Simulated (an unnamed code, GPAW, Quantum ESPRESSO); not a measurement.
# The (100) face of LiPb (slab Li4Pb3): surface electronic structure, part 2 of 9

How far below the vacuum do the levels of the (100) face of LiPb (slab Li4Pb3) lie, and where along the normal do they sit?

unnamed code, Quantum ESPRESSO 7.5 and GPAW 26.7.0; DFT, PBEsol, plane-wave PAW, default files, scalar-relativistic (the session's first sound run).

So far, work function, upper face (eV): step 2 (relaxing the atoms) 2.9.

### 3. Layer-resolved bands, DOS and potential

The main run: bands along the zone's path, each state's share in the top and middle regions, the DOS and the planar potential.

File input.yaml:

```yaml
crystal:
  lattice:
    - [3.5418427564, 0.0, 0.0]
    - [0.0, 3.5418427564, 0.0]
    - [0.0, 0.0, 23.6255282692]
  atoms:
    - { symbol: Li, position: [0.5, 0.5, 0.7112979872] }
    - { symbol: Pb, position: [1.0, 1.0, 0.647563033] }
    - { symbol: Li, position: [0.5, 0.5, 0.574957959] }
    - { symbol: Pb, position: [1.0, 1.0, 0.5] }
    - { symbol: Li, position: [0.5, 0.5, 0.425042041] }
    - { symbol: Pb, position: [1.0, 1.0, 0.352436967] }
    - { symbol: Li, position: [0.5, 0.5, 0.2887020128] }
kpoints:
  mp_grid: { grid: [10, 10, 1] }
scf:
  occupations: { method: fermi_dirac, width: 0.05 }
  n_extra_bands: 10
hamiltonian:
  xc: pbesol
  pseudopotentials: { kind: paw }
output:
  forces: true
  write_potential: true
  volumetric_format: []
  efg: { contact_densities: true }
  dos:
    projected: true
    de: 0.05
    e_range: [-30, 12]
    method: { smearing: { sigma: 0.15, scheme: gaussian } }
  eigenstates:
    kpoints:
      - [0.5, 0.5, 0.0]
      - [0.475, 0.475, 0.0]
      - [0.45, 0.45, 0.0]
      - [0.425, 0.425, 0.0]
      - [0.4, 0.4, 0.0]
      - [0.375, 0.375, 0.0]
      # [... 40 more points ...]
      - [0.5, 0.42857143, 0.0]
      - [0.5, 0.46428571, 0.0]
    e_range: [-8.0, 4.0]
    unfold:
      supercell_matrix: [[1, 0, 0], [0, 1, 0], [0, 0, 1]]
      layers:
        axis: 3
        edges: [0.119394, 0.388739, 0.399962, 0.600038, 0.61126, 0.880606]
```

Launch:

```sh
> dft run input.yaml --threads 4 --pin off --max-ram 12288MiB --backend cpu --events-out ev --progress --plain --runs-dir out
```

Numbers of over 12 decimals in the logs are rounded to 6 here.

What it wrote:

```text
[...]
Pb: output.efg is read without spin–orbit coupling, which moves field gradients at and beside such atoms by some per cent and up to a factor of two; PAW files take it under magnetization.noncollinear and magnetization.spin_orbit
[...]
Crystal: 7 atoms, lattice volume = 296.374 Å³
Basis set: ecut = 420 eV, 5795 PW (Γ), exchange–correlation on 48×48×320 points (8 copies of the dense FFT grid, shifted against one another)
Bands: 37, of which v1, the nominal top of the filled ones, is band 27 counted from 1 (26 counted from 0)
Symmetry: 16 space group operations
[...]
k-points: 21 of 100
[...]
SCF iter   1: F=—  HF=-36078.178331 eV  |F-HF|=—  |Δ(HF+E_count)|=         —  Δρ=2.12e-3  dr2=1.42e-1  ethr=1.77e-3  ⟨swp⟩=9.5  Hψ=4506  notcnv=0  defer=11
[...]
SCF iter   7: F=-36078.163636 eV  HF=-36078.163636 eV  |F-HF|=1.53e-8  |Δ(HF+E_count)|=   1.06e-7  Δρ=2.36e-6  dr2=2.66e-8  ethr=1.85e-10  ⟨swp⟩=16.3  Hψ=6559  notcnv=0
SCF 1 converged in 7 iterations: F = -36078.163636 eV  dr2 = 2.66e-8
[...]
NSCF: frozen V_eff on 48 k-points
[...]
SCF converged after 7 iterations
Free energy (F): -36078.163636 eV
[...]
Internal energy: -36078.142274 eV  (E = F + TS)
E sigma→0 (E₀):  -36078.152955 eV
Entropy (-TS):   -0.021362 eV (-3.052 meV/atom)
Fermi energy:    2.378131 eV
[...]
--- Forces (eV/Å), atoms counted from 1 ---
  atom   1  Li     0.00000000     0.00000000     0.00876645
  atom   2  Pb     0.00000000     0.00000000    -0.03339626
  atom   3  Li     0.00000000     0.00000000    -0.01637107
  atom   4  Pb     0.00000000    -0.00000000     0.00000000
  atom   5  Li     0.00000000     0.00000000     0.01637107
  atom   6  Pb     0.00000000     0.00000000     0.03339626
  atom   7  Li     0.00000000     0.00000000    -0.00876645
  max |Σ_I F_I| component: 1.73e-18 eV/Å
--- PAW observables at the nuclei: V_zz in 10²¹ V/m², potentials from the cell's mean, atoms counted from 1 ---
  atom   1  Li V_zz =    +0.122816   η = 0.0000   by run symmetry: allowed
            electrostatic potential = -162.990732 V   contact ρ = 93.011835 e/Å³
  atom   2  Pb V_zz =   -16.582970   η = 0.0000   by run symmetry: allowed
            electrostatic potential = -17470.574795 V   contact ρ = 16511508.255419 e/Å³
  atom   3  Li V_zz =    +0.002934   η = 0.0000   by run symmetry: allowed
            electrostatic potential = -163.612312 V   contact ρ = 92.982554 e/Å³
  atom   4  Pb V_zz =    +7.663150   η = 0.0000   by run symmetry: allowed
            electrostatic potential = -17470.504655 V   contact ρ = 16511610.838268 e/Å³
  atom   5  Li V_zz =    +0.002934   η = 0.0000   by run symmetry: allowed
            electrostatic potential = -163.612312 V   contact ρ = 92.982554 e/Å³
  atom   6  Pb V_zz =   -16.582970   η = 0.0000   by run symmetry: allowed
            electrostatic potential = -17470.574795 V   contact ρ = 16511508.255419 e/Å³
  atom   7  Li V_zz =    +0.122816   η = 0.0000   by run symmetry: allowed
            electrostatic potential = -162.990732 V   contact ρ = 93.011835 e/Å³
--- Band table (eV; the first three rows and the last of 21) ---
  k-point 0: bands = [... 23 lower, 0.2873, 1.9387, 3.3657, 4.2766, 4.7660, 4.7660, 5.1570, 5.3049, ... 6 higher]
  k-point 1: bands = [... 23 lower, 0.3840, 2.0459, 3.4740, 3.6832, 4.1386, 4.4229, 4.9048, 4.9658, ... 6 higher]
  k-point 2: bands = [... 23 lower, 0.6602, 1.8917, 2.2417, 2.4530, 3.0144, 3.8010, 4.7333, 5.3101, ... 6 higher]
  k-point 20: bands = [... 23 lower, -0.2470, 0.2794, 0.2794, 1.2111, 1.2111, 2.4315, 4.2439, 4.6499, ... 6 higher]
```

Run time: 8.1 s. Hardware: 4 threads of Intel Xeon Platinum 8375C at 2.90GHz (Ice Lake), shared host; peak memory 1.1 GiB; 29 s of CPU time.

Reading the cycles: dr2 is the Hartree energy of the density residual (eV), the measure of convergence; HF is the Harris–Foulkes estimate of the energy, which meets the free energy F at convergence.

Numbers from this step:

```yaml
free_energy: -36078.1636 eV
energy_at_zero_smearing: -36078.1530 eV
smearing_term_ts: 0.02136 eV
fermi_energy: 2.378 eV
zero_of_energy: Fermi level
share_of_occupied_states_in_no_projected_shell: 0.0073 of the occupied states in the window
dos_at_the_fermi_level: 2.535 states/eV/cell
work_function_upper_face: 2.838 eV
work_function_lower_face: 2.838 eV
```

A(k,E), total over k along the path and E. Zero: Fermi level.

Ten even steps from '0' (0.01 eV⁻¹) to '9' (5.02 eV⁻¹), each cell a mean:
```
689322121367886532211123457976
973201213667775321254446853489
420120134586454212212444220024
121012136951124320022211311221
002101457522224300210000222100
100212587100001332100000042001
221145663221112441000001233222
114558720012221131012222014421
555666420000000033310000014345
224783112110000135200001222542
666522100122222103322222122356
653100121000000002642112323356
110000002211011221243333333211
000000000012221000024444320000
000000000000000000001221000000
000000000000000000000000000000
000000000000000000000000000000
000000000000000000000000000000
321000000000000000000000000123
322100000000000000000000002223
333220000000000000000000222333
123322000000000000012222223321
```
Columns: k along the path (Å⁻¹) from 0 to 3.03; rows upwards: E (eV) from -7.7 to 3.07.

A(k,E), top over k along the path and E. Zero: Fermi level.

Ten even steps from '0' (0.00 eV⁻¹) to '9' (1.58 eV⁻¹), each cell a mean:
```
568322121246874322311113458865
873211313576564331366567963478
420120134685455223213444220024
121012126951125431022211311221
002101447423334301210000122100
000212496100001332100000042000
110145663321112441000001233111
012449720012221131022222013310
444576420000000033310000013334
225762013210001235200000111542
776411100123332102311111112367
442000110000000002531111223344
100000001110001111143223442111
000000000011111000024443210000
000000000000000000001110000000
000000000000000000000000000000
000000000000000000000000000000
000000000000000000000000000000
220000000000000000000000000122
332100000000000000000000001223
233210000000000000000000122332
012321000000000000001222233210
```
Columns: k along the path (Å⁻¹) from 0 to 3.03; rows upwards: E (eV) from -7.7 to 3.07.

A(k,E), middle over k along the path and E. Zero: Fermi level.

Ten even steps from '_' (0.00 eV⁻¹) to '@' (1.97 eV⁻¹), each cell a mean:
```
##@@@@--..____..__::==::--------::....______::::----++@@%%##
@@**::..________::++==**##**++::..__..::......==++==::--##@@
--..____..____..====**++--==--..________..::::--::::____..--
__....____..__--==++++..__..--::______..::......--........__
____..____..==++==++..____..::--____....________::..::..____
..____....::++++##..________..::--..______________--::____..
----....==**==**--::....____..==--..____________..--::------
..::++**++==**--____............--..__..........__..--++--..
**####**==**==..________________::--....__________::**::++**
::::::++@@==..__....____________::--::________..----::**--::
::--++**----::______..........____--------------::--------::
####==..____::--..______________..--****--::::----::..::++##
....__________..----::......::----::------==--::::::----....
__________________..::------::..______----::------::________
________________________________________::::::..____________
____________________________________________________________
____________________________________________________________
____________________________________________________________
--::..________________________________________________..::--
....::..____________________________________________::::....
--::..::::______________________________________::::....::--
..::--....::__________________________..::----::......--::..
```
Columns: k along the path (Å⁻¹) from 0 to 3.03; rows upwards: E (eV) from -7.7 to 3.07.

Peaks of A(k,E) at the labelled points: for each region the eleven nearest the zero at most, each over 6 % of that point's highest, and the highest may be left out; weight and spread sum the levels within three half widths or 0.3 eV, so near peaks share levels. Peaks of the spectral function, the first 40 of 74 rows:

| point | weight on | E (eV) | A (1/eV) | weight near the peak | rms spread of levels (eV) |
| --- | --- | --- | --- | --- | --- |
| M | total | -7.14 | 2.328 | 1 | 0 |
| M | total | -6.62 | 2.404 | 1 | 0 |
| M | total | -5.98 | 2.295 | 1 | 0 |
| M | total | -2.62 | 4.638 | 2 | 0 |
| M | total | -2.1 | 4.706 | 2 | 0 |
| M | total | -1.16 | 4.449 | 2 | 0 |
| M | total | 0.06 | 2.28 | 1 | 0 |
| M | total | 1.88 | 2.915 | 3 | 0.206 |
| M | total | 2.34 | 5.965 | 5 | 0.187 |
| M | total | 2.7 | 5.527 | 5 | 0.187 |
| M | top | -7.14 | 0.46 | 0.179 | 0 |
| M | top | -6.62 | 0.952 | 0.421 | 0 |
| M | top | -5.98 | 0.616 | 0.262 | 0 |
| M | top | -2.62 | 1.04 | 0.419 | 0 |
| M | top | -2.1 | 1.844 | 0.821 | 0 |
| M | top | -1.16 | 1.079 | 0.477 | 0 |
| M | top | 0.06 | 0.422 | 0.178 | 0 |
| M | top | 1.88 | 0.937 | 1.024 | 0.208 |
| M | top | 2.32 | 1.801 | 1.335 | 0.19 |
| M | top | 2.7 | 1.376 | 1.335 | 0.19 |
| M | middle | -7.14 | 1.311 | 0.601 | 0 |
| M | middle | -6.62 | 0.342 | 0.089 | 0 |
| M | middle | -5.98 | 0.997 | 0.45 | 0 |
| M | middle | -2.62 | 2.339 | 1.069 | 0 |
| M | middle | -2.12 | 0.747 | 0.238 | 0 |
| M | middle | -1.16 | 2.235 | 1.024 | 0 |
| M | middle | 0.06 | 1.325 | 0.596 | 0 |
| M | middle | 1.9 | 0.788 | 0.727 | 0.195 |
| M | middle | 2.46 | 2.422 | 2.095 | 0.176 |
| M | middle | 2.7 | 2.529 | 2.095 | 0.176 |
| Γ | total | -3.44 | 2.166 | 1 | 0 |
| Γ | total | -2.1 | 2.18 | 1 | 0 |
| Γ | total | -0.44 | 2.209 | 1 | 0 |
| Γ | total | 0.98 | 2.307 | 1 | 0 |
| Γ | total | 1.9 | 2.742 | 1 | 0 |
| Γ | total | 2.4 | 5.094 | 3 | 0.184 |
| Γ | total | 2.9 | 5.944 | 3 | 0.07 |
| Γ | top | -3.44 | 0.432 | 0.196 | 0 |
| Γ | top | -2.1 | 0.8 | 0.37 | 0 |
| Γ | top | -0.44 | 0.757 | 0.343 | 0 |

The DOS has structure finer than the step of the table below, so its rows give means over 1 eV, whole bins alone (the curve runs from -18.7 to 3.38 eV). Peaks (eV: height): total -16.6: 82.5; Pb 6p -2.6: 2.61, -2.2: 3.30, -0.8: 2.76, -0.3: 2.49; Pb 6s -8.2: 2.09, -0.4: 0.294; Li 2s -9.4: 0.438, 1.2: 0.618, 2.4: 2.11; Li 2p* 2.9: 2.54.

* holds the states left over by the projection beside any projected weight of its own. The DOS by E, zero at the Fermi level; means over each step; values in states/eV/cell:

| E (eV) | total | Pb 6p | Pb 6s | Li 2s | Li 2p* | Pb 5d |
| --- | --- | --- | --- | --- | --- | --- |
| -18 | 0 | 0 | 0 | 0 | 0 | 0 |
| -17 | 21.6 | 0.0198 | 0.00713 | 0.0186 | 0 | 21.6 |
| -16 | 8.35 | 0.00861 | 0.00259 | 0.00350 | 0 | 8.34 |
| -15 | 0 | 0 | 0 | 0 | 0 | 0 |
| -14 | 0 | 0 | 0 | 0 | 0 | 0 |
| -13 | 0 | 0 | 0 | 0 | 0 | 0 |
| -12 | 0 | 0 | 0 | 0 | 0 | 0 |
| -11 | 0.00421 | 7.2e-5 | 0.00223 | 0.00191 | 3.6e-6 | 0 |
| -10 | 0.781 | 0.0419 | 0.469 | 0.268 | 0.00166 | 6.9e-4 |
| -9 | 2.13 | 0.203 | 1.62 | 0.289 | 0.00974 | 0.00573 |
| -8 | 2.04 | 0.248 | 1.71 | 0.0687 | 0.00927 | 0.00509 |
| -7 | 0.896 | 0.0954 | 0.791 | 0.00558 | 0.00277 | 0.00135 |
| -6 | 0.150 | 0.00985 | 0.140 | 1.5e-4 | 2.3e-4 | 0 |
| -5 | 0 | 0 | 0 | 0 | 0 | 0 |
| -4 | 0.236 | 0.191 | 0.00143 | 0.0403 | 0.00309 | 2.2e-4 |
| -3 | 2.29 | 1.93 | 0.0538 | 0.260 | 0.0381 | 0.00403 |
| -2 | 3.27 | 2.79 | 0.156 | 0.232 | 0.0843 | 0.00658 |
| -1 | 2.80 | 2.29 | 0.199 | 0.209 | 0.0999 | 0.00644 |
| 0 | 2.48 | 1.77 | 0.232 | 0.303 | 0.165 | 0.00550 |
| 1 | 2.58 | 1.64 | 0.211 | 0.448 | 0.274 | 0.00486 |
| 2 | 3.44 | 1.58 | 0.112 | 1.07 | 0.666 | 0.00526 |

Simulated valence spectra by photon energy, shown to 13 eV, since a deeper line would dwarf them at some energies; the 100 % can be that line's tail at the edge; this run's widths, added to any smearing of the DOS itself: Gaussian 0.35 eV, Lorentzian 0.1 eV plus 0.05 an eV of depth. Intensity against binding energy, zero at the Fermi level; values in % of the maximum within 13 eV:

| binding energy (eV) | 21.2 eV | 40.8 eV | 60 eV | 1486.7 eV | 5414.7 eV |
| --- | --- | --- | --- | --- | --- |
| -1.0 | 1.66 | 5.58 | 4.79 | 5.52 | 3.82 |
| -0.5 | 3.67 | 7.43 | 5.65 | 7.36 | 5.69 |
| 0.0 | 39.6 | 36.5 | 17.0 | 35.8 | 36.5 |
| 0.5 | 82.5 | 69.9 | 29.6 | 71.3 | 75.1 |
| 1.0 | 81.9 | 69.3 | 29.5 | 70.3 | 73.8 |
| 1.5 | 88.2 | 75.2 | 31.8 | 72.8 | 76.3 |
| 2.0 | 99.4 | 82.8 | 34.5 | 81.4 | 85.7 |
| 2.5 | 84.8 | 71.5 | 30.5 | 68.5 | 71.3 |
| 3.0 | 67.8 | 60.2 | 26.9 | 55.4 | 56.7 |
| 3.5 | 34.6 | 34.9 | 17.9 | 32.1 | 31.0 |
| 4.0 | 9.72 | 15.9 | 11.2 | 15.5 | 12.7 |
| 4.5 | 3.17 | 11.4 | 10.0 | 12.1 | 8.59 |
| 5.0 | 2.06 | 11.3 | 10.5 | 12.7 | 8.84 |
| 5.5 | 1.95 | 11.9 | 11.4 | 15.0 | 10.9 |
| 6.0 | 3.05 | 13.2 | 12.6 | 22.1 | 18.3 |
| 6.5 | 5.57 | 15.1 | 14.5 | 34.4 | 31.4 |
| 7.0 | 9.88 | 18.3 | 17.1 | 53.2 | 51.6 |
| 7.5 | 15.7 | 22.6 | 20.6 | 77.5 | 77.6 |
| 8.0 | 19.8 | 27.2 | 24.2 | 92.1 | 92.6 |
| 8.5 | 22.2 | 31.8 | 27.9 | 99.9 | 99.9 |
| 9.0 | 20.4 | 35.2 | 30.8 | 91.8 | 89.4 |
| 9.5 | 15.1 | 36.7 | 32.6 | 70.3 | 63.8 |
| 10.0 | 9.24 | 37.4 | 34.6 | 53.9 | 43.5 |
| 10.5 | 4.09 | 38.8 | 37.6 | 44.7 | 30.5 |
| 11.0 | 1.72 | 43.6 | 43.2 | 44.9 | 27.3 |
| 11.5 | - | 51.8 | 51.6 | 51.2 | 29.6 |
| 12.0 | - | 63.3 | 63.2 | 61.4 | 34.6 |
| 12.5 | - | 79.5 | 79.4 | 76.2 | 42.4 |

Maxima picked by a test of local sharpness, so broad peaks and shoulders can be missing; peaks within 0.45 eV of a curve's cut are left out. Valence peaks, by row:

| photon energy (eV) | binding energy (eV) | height (% of the maximum within 13 eV) | main shell | its share (%) |
| --- | --- | --- | --- | --- |
| 21.2 | 8.6 | 22.22 | Pb 6s | 52.35 |
| 21.2 | 2.05 | 100 | Pb 6p | 94.56 |
| 21.2 | 0.8 | 86.37 | Pb 6p | 93.16 |
| 40.8 | 16.6 | 5350 | Pb 5d | 99.98 |
| 40.8 | 2.05 | 82.99 | Pb 6p | 82.34 |
| 40.8 | 0.8 | 72.49 | Pb 6p | 80.82 |
| 60 | 16.6 | 5356 | Pb 5d | 99.99 |
| 60 | 2.05 | 34.56 | Pb 6p | 66.24 |
| 60 | 0.8 | 30.54 | Pb 6p | 64.25 |
| 1487 | 16.6 | 5065 | Pb 5d | 99.98 |
| 1487 | 8.55 | 100 | Pb 6s | 73.49 |
| 1487 | 2.05 | 81.76 | Pb 6p | 80.93 |
| 1487 | 0.8 | 74.4 | Pb 6p | 75.56 |
| 5415 | 16.6 | 2769 | Pb 5d | 99.96 |
| 5415 | 8.5 | 100 | Pb 6s | 82.64 |
| 5415 | 2.05 | 86.07 | Pb 6p | 85.12 |
| 5415 | 0.8 | 78.44 | Pb 6p | 79.33 |

The planar mean, electrostatic potential oscillates, so the rows of the table below give means over windows of 1.18 Å about each position, cut where the curve ends. Its maxima inside the range that stand out by 2 % of the span (Å: eV): 9.5: -0.861, 10.6: -0.730, 13.0: -0.730, 14.2: -0.861. Its minima: 8.3: -9.31, 10.0: -2.03, 11.8: -9.22, 13.6: -2.03, 15.4: -9.31.

From the Fermi level. The planar mean, electrostatic potential by z; means over each step:

| z (Å) | planar mean, electrostatic potential (eV) |
| --- | --- |
| 0.59 | 2.84 |
| 1.77 | 2.84 |
| 2.95 | 2.83 |
| 4.13 | 2.77 |
| 5.31 | 2.26 |
| 6.49 | -0.872 |
| 7.67 | -5.85 |
| 8.85 | -6.15 |
| 10.03 | -1.45 |
| 11.21 | -5.57 |
| 12.39 | -5.75 |
| 13.57 | -1.44 |
| 14.75 | -5.97 |
| 15.93 | -6.00 |
| 17.11 | -0.953 |
| 18.29 | 2.23 |
| 19.47 | 2.77 |
| 20.65 | 2.83 |
| 21.83 | 2.84 |
| 23.01 | 2.84 |

Recipe: projected DOS times atomic cross section and asymmetry factor (linear light, 10° from the polarisation), occupied states only, Fermi edge at 300 K, a Lorentzian width of 0.1 eV growing by 0.05 eV per eV of binding energy, and a resolution of 0.35 eV. Each atom is damped by exp[−depth/(λ cos θ)], θ = 0° from the normal, λ from the universal curve. Curves are cut 10 eV under the photon energy, above any shell that the free atom's threshold puts out of reach, or at the lower edge of the window: 11.2 eV at 21.2 eV, 18.8 eV at 40.8 eV, 18.8 eV at 60 eV, 18.8 eV at 1486.7 eV and 18.8 eV at 5414.7 eV. A star in tables and legends marks shells that hold the states left over by the projection (0.7 % of the filled ones), a stand-in for orbitals that the files don't project on. Matrix elements of the solid and inelastic losses aren't modelled, nor non-dipole terms, which matter above 3 keV.

How the area divides among the shells (%):

| shell | 21.2 eV | 40.8 eV | 60 eV | 1486.7 eV | 5414.7 eV |
| --- | --- | --- | --- | --- | --- |
| Li 2s | 7.1 | 0.4 | 0.2 | 0.0 | 0.0 |
| Pb 6s | 10.4 | 0.0 | 0.1 | 2.8 | 5.4 |
| Pb 6p | 82.3 | 2.4 | 0.8 | 2.4 | 4.6 |
| Pb 5d | 0.0 | 97.1 | 98.9 | 94.8 | 90.0 |

Regions along c: top from 14.4 to 20.8 Å, middle from 9.4 to 14.2 Å.

States with weight above 0.08 nearest the zero at M of the zone, within the window kept, -8.0 to 3.1 eV (levels that the program groups as degenerate share a row):

| E (eV) | weight, total | weight, top | weight, middle |
| --- | --- | --- | --- |
| -5.98 | 1.00 | 0.26 | 0.45 |
| -2.62 | 2.00 | 0.42 | 1.07 |
| -2.10 | 2.00 | 0.82 | 0.24 |
| -1.17 | 2.00 | 0.48 | 1.02 |
| 0.05 | 1.00 | 0.18 | 0.60 |
| 1.87 | 1.00 | 0.33 | 0.23 |
| 2.27 | 1.00 | 0.27 | 0.41 |
| 2.33 | 1.00 | 0.42 | 0.09 |
| 2.47 | 1.00 | 0.15 | 0.67 |
| 2.71 | 2.00 | 0.49 | 0.93 |

States with weight above 0.08 nearest the zero at Γ of the zone, within the window kept, -8.0 to 3.1 eV (levels that the program groups as degenerate share a row):

| E (eV) | weight, total | weight, top | weight, middle |
| --- | --- | --- | --- |
| -3.44 | 1.00 | 0.20 | 0.56 |
| -2.09 | 1.00 | 0.37 | 0.18 |
| -0.44 | 1.00 | 0.34 | 0.30 |
| 0.99 | 1.00 | 0.41 | 0.11 |
| 1.90 | 1.00 | 0.34 | 0.20 |
| 2.39 | 2.00 | 0.42 | 1.07 |
| 2.78 | 1.00 | 0.11 | 0.02 |
| 2.93 | 2.00 | 0.81 | 0.26 |

States with weight above 0.08 nearest the zero at X of the zone, within the window kept, -8.0 to 3.1 eV (levels that the program groups as degenerate share a row):

| E (eV) | weight, total | weight, top | weight, middle |
| --- | --- | --- | --- |
| -7.60 | 1.00 | 0.25 | 0.47 |
| -3.86 | 1.00 | 0.22 | 0.52 |
| -3.50 | 1.00 | 0.43 | 0.09 |
| -2.98 | 1.00 | 0.22 | 0.54 |
| -2.21 | 1.00 | 0.19 | 0.56 |
| -0.63 | 1.00 | 0.35 | 0.22 |
| 1.63 | 1.00 | 0.31 | 0.36 |
| 2.11 | 1.00 | 0.39 | 0.19 |
| 2.29 | 1.00 | 0.47 | 0.04 |

The largest force component on a free atom is 0.033 eV/Å, a little over the usual target of 0.03 eV/Å. The work function differs by 0.06 eV from that of the relaxation's coarser mesh, a measure of the mesh error. At the Fermi level the DOS is 2.54 states/eV a cell, and on the broadened curves Pb 6p holds 72 % of the total there.

(Part 2 of 9 ends here.)

[Logs are printed without paths, hosts, clocks, repeated set-up lines and the standing remarks that a program may print on its own settings, such as how far it seeks lower states.]

[Hosts, paths, dates, database ids (printed as entryN), source tags and the programs' standing remarks are cut or masked in the printed files.]

[Maps of the electrostatic potential energy from the unnamed code leave out the sawtooth potential of an applied field or a dipole correction, so their vacuum need not be flat; work functions include it.]
